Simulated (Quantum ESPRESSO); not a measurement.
# AgBr (Fm-3m): a volume series of phonon spectra, part 5 of 8

Aim: how the vibrations of AgBr shift with volume, and the expansion that follows.

Experimental results on record:
- volume expansion coefficient 102.3 1e-6/K near room temperature (given in “Descriptors for thermal expansion in solids”, 2017, arXiv:1701.03966)

Quantum ESPRESSO 7.5; DFT PBE, scalar-relativistic, plane waves, GBRV ultrasoft pseudopotentials.

So far. Step 4 (Ground state at this cell): On a basis chosen for the relaxed cell the pressure is -0.079 GPa, small enough for phonons. Step 5 (Born charges and dielectric tensor): The Born charges sum to zero within 0.0067 e; the rest is removed before use. Acoustic frequencies in this log differ from zero by the error of the sum rule, which ph.x does not impose.

The database entry behind the starting cell differs from later determinations by our own check (about 0.6 % short of the room-temperature cell), so it need not match the best structure at ambient conditions.

## 6. A displaced supercell

One atom (for the harmonic constants) or a pair of atoms (for the cubic ones) is moved by a few hundredths of an ångström; the forces on all atoms give a column of force constants. The threshold is tight because the forces are small.

System of this step: AgBr. Symmetry: Imm2, No. 44, orthorhombic system. The conventional cell has a = 8.227 Å, b = 11.634 Å, c = 8.227 Å, α = 90.00°, β = 90.00°, γ = 90.00°. Nearest to Ag lie 6 Br at 2.91 Å. Nearest to Ag lie 6 Br at 2.91 to 2.92 Å. Nearest to Ag lie 6 Br at 2.89 to 2.91 Å. Nearest to Br lie 6 Ag at 2.89 to 2.92 Å. Nearest to Br lie 6 Ag at 2.91 Å. Farther neighbours and most contacts between anions are not listed.

Input file disp-00002.in:

```
 &control
    calculation='scf',
    prefix='x',
    outdir='./tmp',
    pseudo_dir='./pseudo',
    tprnfor=.true.,
    disk_io='none',
 /
 &system
    ibrav=0,
    nat=16,
    ntyp=2,
    ecutwfc=40.0,
    ecutrho=240.0,
    occupations='fixed',
    nbnd=106,
 /
 &electrons
    conv_thr=1.0d-11,
    mixing_beta=0.7,
    electron_maxstep=100,
 /
ATOMIC_SPECIES
 Ag    107.8682  Ag.upf
 Br     79.9040  Br.upf
CELL_PARAMETERS angstrom
     0.000000000    5.817092286    5.817092286
     5.817092286    0.000000000    5.817092286
     5.817092286    5.817092286    0.000000000
ATOMIC_POSITIONS crystal
 Ag     0.000000000   0.000000000   0.000000000
 Ag     0.500000000   0.000000000   0.000000000
 Ag     0.000000000   0.500000000   0.000000000
 Ag     0.500000000   0.500000000   0.000000000
 Ag     0.000000000   0.000000000   0.500000000
 Ag     0.500000000   0.000000000   0.500000000
 Ag     0.000000000   0.500000000   0.500000000
 Ag     0.500000000   0.500000000   0.500000000
 Br     0.252431135   0.250000000   0.250000000
 Br     0.750000000   0.250000000   0.250000000
 Br     0.250000000   0.750000000   0.250000000
 Br     0.750000000   0.750000000   0.250000000
 Br     0.250000000   0.250000000   0.750000000
 Br     0.750000000   0.250000000   0.750000000
 Br     0.250000000   0.750000000   0.750000000
 Br     0.750000000   0.750000000   0.750000000
K_POINTS automatic
 3 3 3 0 0 0
```

The run is started by

```bash
OMP_NUM_THREADS=1 mpirun -n 2 pw.x -nk 2 -in disp-00002.in > disp-00002.out
```

The program printed:

```text
[banner, memory and clock lines left out]
Program PWSCF v.7.5

     Message from routine setup:
     using ibrav=0 with symmetry is DISCOURAGED, use correct ibrav instead

     G-vector sticks info

     bravais-lattice index     =            0
     lattice parameter (alat)  =      15.5460  a.u.
     unit-cell volume          =    2656.7119 (a.u.)^3
     number of atoms/cell      =           16
     number of atomic types    =            2
     number of electrons       =       208.00
     number of Kohn-Sham states=          106
     kinetic-energy cutoff     =      40.0000  Ry
     charge density cutoff     =     240.0000  Ry
     scf convergence threshold =      1.0E-11
     mixing beta               =       0.7000
     number of iterations used =            8  plain     mixing
     Exchange-correlation=  SLA  PW   PBX  PBC
                           (   1   4   3   4   0   0   0)

     celldm(1)=  15.546041  celldm(2)=   0.000000  celldm(3)=   0.000000
     celldm(4)=   0.000000  celldm(5)=   0.000000  celldm(6)=   0.000000

     crystal axes: (cart. coord. in units of alat)
               a(1) = (   0.000000   0.707107   0.707107 )
               a(2) = (   0.707107   0.000000   0.707107 )
               a(3) = (   0.707107   0.707107   0.000000 )

     reciprocal axes: (cart. coord. in units 2 pi/alat)
               b(1) = ( -0.707107  0.707107  0.707107 )
               b(2) = (  0.707107 -0.707107  0.707107 )
               b(3) = (  0.707107  0.707107 -0.707107 )

     PseudoPot. # 1 for Ag read from file:
     ./pseudo/Ag.upf
     Pseudo is Ultrasoft + core correction, Zval = 19.0
     Using radial grid of  887 points,  6 beta functions with:
                l(1) =   0
                l(2) =   0
                l(3) =   1
                l(4) =   1
                l(5) =   2
                l(6) =   2
     Q(r) pseudized with  6 coefficients,  rinner =    1.300   1.300   1.300
                                                       1.300   1.300

     PseudoPot. # 2 for Br read from file:
     ./pseudo/Br.upf
     Pseudo is Ultrasoft + core correction, Zval =  7.0
     Using radial grid of  879 points,  6 beta functions with:
                l(1) =   0
                l(2) =   0
                l(3) =   1
                l(4) =   1
                l(5) =   2
                l(6) =   2
     Q(r) pseudized with  8 coefficients,  rinner =    1.100   1.100   1.100
                                                       1.100   1.100

     atomic species   valence    mass     pseudopotential
     Ag               19.00   107.86820     Ag( 1.00)
     Br                7.00    79.90400     Br( 1.00)

      4 Sym. Ops. (no inversion) found ( 2 have fractional translation)

   Cartesian axes

     site n.     atom                  positions (alat units)
         1        Ag     tau(   1) = (   0.0000000   0.0000000   0.0000000  )
         2        Ag     tau(   2) = (   0.0000000   0.3535534   0.3535534  )
         3        Ag     tau(   3) = (   0.3535534   0.0000000   0.3535534  )
         4        Ag     tau(   4) = (   0.3535534   0.3535534   0.7071068  )
         5        Ag     tau(   5) = (   0.3535534   0.3535534   0.0000000  )
         6        Ag     tau(   6) = (   0.3535534   0.7071068   0.3535534  )
         7        Ag     tau(   7) = (   0.7071068   0.3535534   0.3535534  )
         8        Ag     tau(   8) = (   0.7071068   0.7071068   0.7071068  )
         9        Br     tau(   9) = (   0.3535534   0.3552725   0.3552725  )
        10        Br     tau(  10) = (   0.3535534   0.7071068   0.7071068  )
        11        Br     tau(  11) = (   0.7071068   0.3535534   0.7071068  )
        12        Br     tau(  12) = (   0.7071068   0.7071068   1.0606602  )
        13        Br     tau(  13) = (   0.7071068   0.7071068   0.3535534  )
        14        Br     tau(  14) = (   0.7071068   1.0606602   0.7071068  )
        15        Br     tau(  15) = (   1.0606602   0.7071068   0.7071068  )
        16        Br     tau(  16) = (   1.0606602   1.0606602   1.0606602  )

     number of k points=     8
                       cart. coord. in units 2pi/alat
        k(    1) = (   0.0000000   0.0000000   0.0000000), wk =   0.0740741
        k(    2) = (   0.2357023   0.2357023  -0.2357023), wk =   0.2962963
        k(    3) = (   0.4714045   0.0000000  -0.0000000), wk =   0.1481481
        k(    4) = (  -0.0000000  -0.4714045   0.4714045), wk =   0.1481481
        k(    5) = (   0.2357023   0.2357023   0.2357023), wk =   0.2962963
        k(    6) = (  -0.0000000   0.4714045   0.0000000), wk =   0.2962963
        k(    7) = (  -0.4714045  -0.0000000  -0.4714045), wk =   0.5925926
        k(    8) = (   0.0000000   0.4714045   0.4714045), wk =   0.1481481

     Dense  grid:   166791 G-vectors     FFT dimensions: (  80,  80,  80)

     Smooth grid:    90777 G-vectors     FFT dimensions: (  64,  64,  64)

     Check: negative core charge=   -0.000001

     Initial potential from superposition of free atoms

     starting charge     203.9995, renormalised to     208.0000
     Starting wfcs are  136 randomized atomic wfcs

     per-process dynamical memory:   230.1 Mb

     Self-consistent Calculation

     iteration #  1     ecut=    40.00 Ry     beta= 0.70
     Davidson diagonalization with overlap
     ethr =  1.00E-02,  avg # of iterations =  2.0

     total energy              =   -2737.26746617 Ry
     estimated scf accuracy    <       5.18752532 Ry

     iteration #  2     ecut=    40.00 Ry     beta= 0.70
     Davidson diagonalization with overlap
     ethr =  2.49E-03,  avg # of iterations =  2.1

     total energy              =   -2739.18263658 Ry
     estimated scf accuracy    <       5.58224295 Ry

     iteration #  3     ecut=    40.00 Ry     beta= 0.70
     Davidson diagonalization with overlap
     ethr =  2.49E-03,  avg # of iterations =  2.0

     total energy              =   -2740.09380501 Ry
     estimated scf accuracy    <       0.06554248 Ry

     iteration #  4     ecut=    40.00 Ry     beta= 0.70
     Davidson diagonalization with overlap
     ethr =  3.15E-05,  avg # of iterations =  3.0

     total energy              =   -2740.11602280 Ry
     estimated scf accuracy    <       0.00035660 Ry

     iteration #  5     ecut=    40.00 Ry     beta= 0.70
     Davidson diagonalization with overlap
     ethr =  1.71E-07,  avg # of iterations =  4.8

     total energy              =   -2740.11629283 Ry
     estimated scf accuracy    <       0.00005851 Ry

     iteration #  6     ecut=    40.00 Ry     beta= 0.70
     Davidson diagonalization with overlap
     ethr =  2.81E-08,  avg # of iterations =  2.9

     total energy              =   -2740.11630848 Ry
     estimated scf accuracy    <       0.00003028 Ry

     iteration #  7     ecut=    40.00 Ry     beta= 0.70
     Davidson diagonalization with overlap
     ethr =  1.46E-08,  avg # of iterations =  2.0

     total energy              =   -2740.11631039 Ry
     estimated scf accuracy    <       0.00000397 Ry

     iteration #  8     ecut=    40.00 Ry     beta= 0.70
     Davidson diagonalization with overlap
     ethr =  1.91E-09,  avg # of iterations =  2.0

     total energy              =   -2740.11631158 Ry
     estimated scf accuracy    <       0.00000033 Ry

     iteration #  9     ecut=    40.00 Ry     beta= 0.70
     Davidson diagonalization with overlap
     ethr =  1.57E-10,  avg # of iterations =  2.0

     total energy              =   -2740.11631154 Ry
     estimated scf accuracy    <       0.00000018 Ry

     iteration # 10     ecut=    40.00 Ry     beta= 0.70
     Davidson diagonalization with overlap
     ethr =  8.72E-11,  avg # of iterations =  2.0

     total energy              =   -2740.11631156 Ry
     estimated scf accuracy    <          7.2E-09 Ry

     iteration # 11     ecut=    40.00 Ry     beta= 0.70
     Davidson diagonalization with overlap
     ethr =  3.48E-12,  avg # of iterations =  3.0

     total energy              =   -2740.11631157 Ry
     estimated scf accuracy    <          3.4E-10 Ry

     iteration # 12     ecut=    40.00 Ry     beta= 0.70
     Davidson diagonalization with overlap
     ethr =  1.62E-13,  avg # of iterations =  2.6

     total energy              =   -2740.11631157 Ry
     estimated scf accuracy    <          3.1E-10 Ry

     iteration # 13     ecut=    40.00 Ry     beta= 0.70
     Davidson diagonalization with overlap
     ethr =  1.48E-13,  avg # of iterations =  2.0

     End of self-consistent calculation

          k = 0.0000 0.0000 0.0000 ( 11311 PWs)   bands (ev):

   -82.4638 -82.4637 -82.4630 -82.4630 -82.4629 -82.4629 -82.4622 -82.4622
   -45.9812 -45.9809 -45.9808 -45.9808 -45.9807 -45.9803 -45.9803 -45.9801
   -45.9799 -45.9798 -45.9796 -45.9796 -45.9796 -45.9793 -45.9793 -45.9792
   -45.9790 -45.9790 -45.9788 -45.9787 -45.9787 -45.9786 -45.9786 -45.9783
    -7.2823  -6.8839  -6.8838  -6.8838  -6.8838  -6.8552  -6.8551  -6.8551
     2.6024   2.6024   2.6024   2.6025   3.5576   3.5576   3.5576   3.6211
     3.6213   3.6214   3.6214   3.6215   3.6215   3.6215   3.6215   4.6696
     4.6696   4.6699   4.9039   4.9056   4.9078   4.9130   4.9131   4.9131
     4.9144   4.9145   4.9200   4.9219   4.9228   5.0602   5.0604   5.0608
     5.1917   5.1917   5.1917   5.1918   5.1918   5.1918   5.1918   5.1918
     5.2853   5.2853   5.2853   5.2854   5.2854   5.2854   5.3618   5.3619
     5.3619   5.5149   5.5149   5.5150   5.5150   5.7588   5.7588   5.7589
     7.5487   7.5487   7.5488   7.5488   7.5488   7.5488   7.5489   7.5489
     8.2302   9.2300

          k = 0.2357 0.2357-0.2357 ( 11393 PWs)   bands (ev):

   -82.4638 -82.4637 -82.4630 -82.4630 -82.4629 -82.4629 -82.4622 -82.4622
   -45.9811 -45.9809 -45.9809 -45.9807 -45.9805 -45.9804 -45.9803 -45.9802
   -45.9798 -45.9798 -45.9797 -45.9796 -45.9796 -45.9796 -45.9796 -45.9795
[...]
9.4993  10.1158

          k = 0.4714 0.0000-0.0000 ( 11306 PWs)   bands (ev):

[...]
9.9901  10.2161

          k =-0.0000-0.4714 0.4714 ( 11336 PWs)   bands (ev):

[...]
10.8425  11.1190

          k = 0.2357 0.2357 0.2357 ( 11393 PWs)   bands (ev):

[...]
9.4993  10.1163

          k =-0.0000 0.4714 0.0000 ( 11306 PWs)   bands (ev):

[...]
9.9901  10.2163

          k =-0.4714-0.0000-0.4714 ( 11336 PWs)   bands (ev):

[...]
10.8425  11.1196

          k = 0.0000 0.4714 0.4714 ( 11336 PWs)   bands (ev):

[...]
3.1747   3.1749   3.2687   3.2703   3.2708   3.2729   3.2730   3.4983
     3.7807   3.7808   3.7928   3.7991   3.8015   3.8043   3.8233   3.8235
     3.9055   4.1267   4.1268   4.1667   4.1668   4.2250   4.2250   4.4099
     4.9629   4.9629   5.0201   5.0925   5.0926   5.1012   5.1220   5.1359
     5.1359   5.1483   5.1483   5.1912   5.1913   5.2061   5.2103   5.2103
     5.4444   5.4445   5.4733   5.4733   5.5577   5.5877   5.6131   5.6132
     5.6617   5.6791   5.6793   5.8824   5.9593   5.9594   6.3075   6.3077
     6.6144   6.6145   6.7385   6.7387   6.8675   6.8680   6.8911   7.2191
    10.8424  11.1197

     highest occupied, lowest unoccupied level (ev):     7.5489    8.2302

!    total energy              =   -2740.11631157 Ry
     estimated scf accuracy    <          6.0E-12 Ry

     The total energy is the sum of the following terms:
     one-electron contribution =   -1575.56520983 Ry
     hartree contribution      =     855.69984138 Ry
     xc contribution           =    -441.27156894 Ry
     ewald contribution        =   -1578.97937417 Ry

     convergence has been achieved in  13 iterations

     Forces acting on atoms (cartesian axes, Ry/au):

     atom    1 type  1   force =     0.00000089   -0.00000447   -0.00000447
     atom    2 type  1   force =     0.00000224   -0.00004107   -0.00004107
     atom    3 type  1   force =    -0.00000000    0.00031755   -0.00004028
     atom    4 type  1   force =     0.00000000   -0.00004240    0.00035250
     atom    5 type  1   force =    -0.00000000   -0.00004028    0.00031755
     atom    6 type  1   force =     0.00000000    0.00035250   -0.00004240
     atom    7 type  1   force =    -0.00000224   -0.00004107   -0.00004107
     atom    8 type  1   force =    -0.00000089   -0.00000447   -0.00000447
     atom    9 type  2   force =    -0.00000000   -0.00104118   -0.00104118
     atom   10 type  2   force =    -0.00000000    0.00058205    0.00058205
     atom   11 type  2   force =     0.00038915   -0.00002180    0.00019276
     atom   12 type  2   force =    -0.00038915    0.00019276   -0.00002180
     atom   13 type  2   force =     0.00038915    0.00019276   -0.00002180
     atom   14 type  2   force =    -0.00038915   -0.00002180    0.00019276
     atom   15 type  2   force =     0.00000000   -0.00019639   -0.00019639
     atom   16 type  2   force =     0.00000000   -0.00018267   -0.00018267

     Total force =     0.002052     Total SCF correction =     0.000003
     Message from routine punch:
     Nothing written, as per user request (disk_io='none')
```

Run time: 2.2 min. Hardware: 2 MPI ranks of Intel Xeon 6975P-C (Granite Rapids), shared host; 4.4 min of CPU time.

Numbers from this step:

```
gap on the k-mesh : 0.6813 eV
```

At this level the gap is 0.68 eV on the k-mesh of the self-consistent run, which can miss the band edges.

## 7. A displaced supercell

One atom (for the harmonic constants) or a pair of atoms (for the cubic ones) is moved by a few hundredths of an ångström; the forces on all atoms give a column of force constants. The threshold is tight because the forces are small.

disp-00001.in, as its differences from disp-00002.in of step 6:

```diff
@@ -30,3 +30,3 @@
 ATOMIC_POSITIONS crystal
- Ag     0.000000000   0.000000000   0.000000000
+ Ag     0.002431135   0.000000000   0.000000000
  Ag     0.500000000   0.000000000   0.000000000
@@ -38,3 +38,3 @@
  Ag     0.500000000   0.500000000   0.500000000
- Br     0.252431135   0.250000000   0.250000000
+ Br     0.250000000   0.250000000   0.250000000
  Br     0.750000000   0.250000000   0.250000000
```

The run is started by

```bash
OMP_NUM_THREADS=1 mpirun -n 2 pw.x -nk 2 -in disp-00001.in > disp-00001.out
```

The program printed:

```text
[banner, memory and clock lines left out]
Program PWSCF v.7.5

     Message from routine setup:
     using ibrav=0 with symmetry is DISCOURAGED, use correct ibrav instead

     G-vector sticks info

     bravais-lattice index     =            0
     lattice parameter (alat)  =      15.5460  a.u.
     unit-cell volume          =    2656.7119 (a.u.)^3
     number of atoms/cell      =           16
     number of atomic types    =            2
     number of electrons       =       208.00
[...]
atom    1 type  1   force =     0.00000000   -0.00087839   -0.00087839
     atom    2 type  1   force =     0.00000000    0.00022640    0.00022640
     atom    3 type  1   force =     0.00018333   -0.00000466    0.00004319
[...]
atom   15 type  2   force =    -0.00000149   -0.00004056   -0.00004056
     atom   16 type  2   force =     0.00000048   -0.00000388   -0.00000388

     Total force =     0.001544     Total SCF correction =     0.000003
     Message from routine punch:
     Nothing written, as per user request (disk_io='none')
[key lines of the parts left out:]
!    total energy              =   -2740.11631587 Ry
convergence has been achieved in  14 iterations
```

Wall time 2.5 min (2 MPI ranks).

(Part 5 of 8 ends here.)

[Logs are printed without paths, hosts, clocks, repeated set-up lines and the standing remarks that a program may print on its own settings, such as how far it seeks lower states.]

[Hosts, paths, dates, database ids (printed as entryN), source tags and the programs' standing remarks are cut or masked in the printed files.]

[A step with changed settings may run another functional than the one named; its input shows which.]

[Pressures of single members of a volume series are the stress at the run's cutoff; with an incomplete basis they can lie off −dE/dV of the same runs, and they are not shown converged.]
